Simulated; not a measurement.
# Sensitivity of the G0W0 gap of Bi2Te2Pb2S3 (P-3m1)

Aim: change settings of a G0W0 run on Bi2Te2Pb2S3 (P-3m1) and see what moves.

Program: an electronic-structure code. Level of theory: G0W0 on PBE, plane waves, PAW. Results are calculated unless marked as measured.

Most raw output is cut from this account.

**1. The starting structure**

Symmetry: P-3m1, No. 164, trigonal system. Conventional cell: a = 4.258 Å, b = 4.258 Å, c = 16.943 Å, α = 90.00°, β = 90.00°, γ = 120.00°. Bi has 3 S at 3.02 Å and 3 Te at 3.04 Å nearest. Te has 3 Bi at 3.04 Å nearest. Pb has 6 S at 2.99 to 3.00 Å nearest. Nearest to S lie 3 Pb at 2.99 Å and 3 Bi at 3.02 Å. Nearest to S lie 6 Pb at 3.00 Å. Farther neighbours and most contacts between anions are not listed.

The cell and positions come from the Crystallography Open Database and are kept as given unless a step says otherwise. Spin-orbit coupling is left out unless a step names it. The default PAW set here is soft_2. Its files were made with PBE.

**2. The base run: 6×6×1 mesh, 369 empty bands, screening to 72 eV**

Now the one-shot GW correction: screening in the RPA, then the self-energy of the levels asked for.

input.yaml reads:

```yaml
crystal:
  lattice:
    - [4.25788, 0.0, 0.0]
    - [-2.12894, 3.6874322463, 0.0]
    - [0.0, 0.0, 16.9431]
  atoms:
    - { symbol: Bi, position: [0.0, 0.0, 0.19477] }
    - { symbol: Bi, position: [0.0, 0.0, 0.80523] }
    - { symbol: Te, position: [0.3333333333, 0.6666666667, 0.9106] }
    - { symbol: Te, position: [0.6666666667, 0.3333333333, 0.0894] }
    - { symbol: Pb, position: [0.3333333333, 0.6666666667, 0.60123] }
    - { symbol: Pb, position: [0.6666666667, 0.3333333333, 0.39877] }
    - { symbol: S, position: [0.3333333333, 0.6666666667, 0.29817] }
    - { symbol: S, position: [0.6666666667, 0.3333333333, 0.70183] }
    - { symbol: S, position: [0.0, 0.0, 0.5] }
kpoints:
  mp_grid: { grid: [6, 6, 1] }
hamiltonian:
  xc: pbe
scf:
  occupations: { method: fixed }
gw:
  n_empty_bands: 369
  ecut_chi: 72
  qp_bands: [v3, c3]
  qp_kpoints: band_edges
  screening: { model: contour_deformation }
```

Command:

```console
$ dft run input.yaml --threads 3 --pin off --max-ram 64512MiB --backend cuda --events-out ev --progress --plain --runs-dir out --devices 1 --max-vram 24GiB  # rebuilt from the run's record
```

It took 9.5 s on 1 × NVIDIA H100 80GB HBM3 (shared by 3 runs) with 3 threads of AMD EPYC 7R13 (Zen 3), shared host; peak memory 1.7 GiB; 16 s of CPU time.

This step gave:

```yaml
bands_summed: 423
rpa_eps_infinity_on_this_mesh_eigenvalues: 19.02, 19.02, 27.85
plane_waves_in_the_screening_matrix: 341
q_points_in_the_mesh: 36
g0w0_gap_on_the_mesh: 0.5453 eV
k_of_the_valence_top: 0, 0, 0
k_of_the_conduction_bottom: 0, 0, 0
starting_gap_on_the_mesh: 0.3800 eV
z_at_the_valence_top: 0.7382
z_at_the_conduction_bottom: 0.7611
least_direct_g0w0_gap_on_the_computed_points: 0.5453 eV
```

The gap on the mesh goes from 0.38 eV to 0.55 eV, a correction of +0.17 eV. Between the two edge states, bare exchange in place of the xc potential would open the gap by 4.01 eV, and correlation takes back 3.85 eV.

**3. Variant: wavefunction cutoff**

input.yaml, as its differences from that of step 2:

```diff
@@ -22,4 +22,4 @@
 gw:
-  n_empty_bands: 369
-  ecut_chi: 72
+  n_empty_bands: 604
+  ecut_chi: 100
   qp_bands: [v3, c3]
@@ -27 +27,3 @@
   screening: { model: contour_deformation }
+basis:
+  ecutwfc: 700
```

It took 24 s on 1 × NVIDIA H100 80GB HBM3 (shared by 3 runs) with 3 threads; peak memory 2.8 GiB; 42 s of CPU time.

The G0W0 gap on the mesh is 0.590 eV.

Against the base:

| setting | base | variant |
| --- | --- | --- |
| empty bands | 369 | 604 |
| screening cutoff (eV) | 72 | 100 |
| typed cutoff | - | 700 |

| quantity | variant | base |
| --- | --- | --- |
| starting gap on the mesh | 0.380 | 0.380 |
| G0W0 gap on the mesh | 0.590 | 0.545 |
| least direct G0W0 gap on the computed points | 0.590 | 0.545 |
| Z at the valence top | 0.736 | 0.738 |
| Z at the conduction bottom | 0.760 | 0.761 |

**4. Variant: coarser q mesh**

input.yaml, as its differences from that of step 3:

```diff
@@ -27,3 +27,2 @@
   screening: { model: contour_deformation }
-basis:
-  ecutwfc: 700
+  q_mesh: [3, 3, 1]
```

Elapsed: 7.3 s, on 1 × NVIDIA H100 80GB HBM3 (shared by 3 runs) with 3 threads; peak memory 1.9 GiB; 12 s of CPU time.

Against the base:

| setting | base | variant |
| --- | --- | --- |
| empty bands | 369 | 604 |
| screening cutoff (eV) | 72 | 100 |
| q mesh | - | [3, 3, 1] |

| quantity | variant | base |
| --- | --- | --- |
| starting gap on the mesh | 0.380 | 0.380 |
| G0W0 gap on the mesh | 0.584 | 0.545 |
| least direct G0W0 gap on the computed points | 0.584 | 0.545 |
| Z at the valence top | 0.734 | 0.738 |
| Z at the conduction bottom | 0.756 | 0.761 |

**5. Summary of results**

```
base                : 0.55 eV, 9.5 s
wavefunction cutoff : 0.59 eV, 24 s
coarser q mesh      : 0.58 eV, 7.3 s
```

What this shows: Wavefunction cutoff: the gap moves by +0.04 eV and the time by a factor of 2.6 (the plane-wave cutoff goes from 420 to 700 eV). The variant differs from the base in empty bands, screening cutoff and typed cutoff together, so the change can't be laid to one of them. Coarser q mesh: the gap moves by +0.04 eV; such settings are too crude to quote. The variant differs from the base in empty bands, screening cutoff and q mesh together, so the change can't be laid to one of them. All runs here use a coarse mesh and modest cutoffs; they test settings and are not final values. The 6×6×1 mesh is coarse for this cell (its supercell is 17 Å along the shortest edge). The RPA ε∞ on it, from the PBE start, is 19.02 and 27.85; such meshes misread the long-range screening, most where the gap is narrow. Where an edge is built on 6p states of lead, bismuth or thallium, scalar-relativistic gaps usually stand too wide, by a few tenths to over one eV. With atoms this heavy and so narrow a gap, spin-orbit coupling can invert the bands. These scalar-relativistic gaps are then model values, not to be set against experiment, and a spin-orbit change taken from DFT can't simply be added.

[Paths, hosts, dates, memory and timing lines, banners, echoed tables and standing remarks are left out of the program output.]

[Logs are printed without paths, hosts, clocks, repeated set-up lines and the standing remarks that a program may print on its own settings, such as how far it seeks lower states.]

[Runs of the session that timed out or met a known fault of the program may be left out.]

[Cells called generated may have been cut or substituted from an entry of the Crystallography Open Database or the Materials Project.]

[Hosts, paths, dates, database ids (printed as entryN), source tags and the programs' standing remarks are cut or masked in the printed files.]
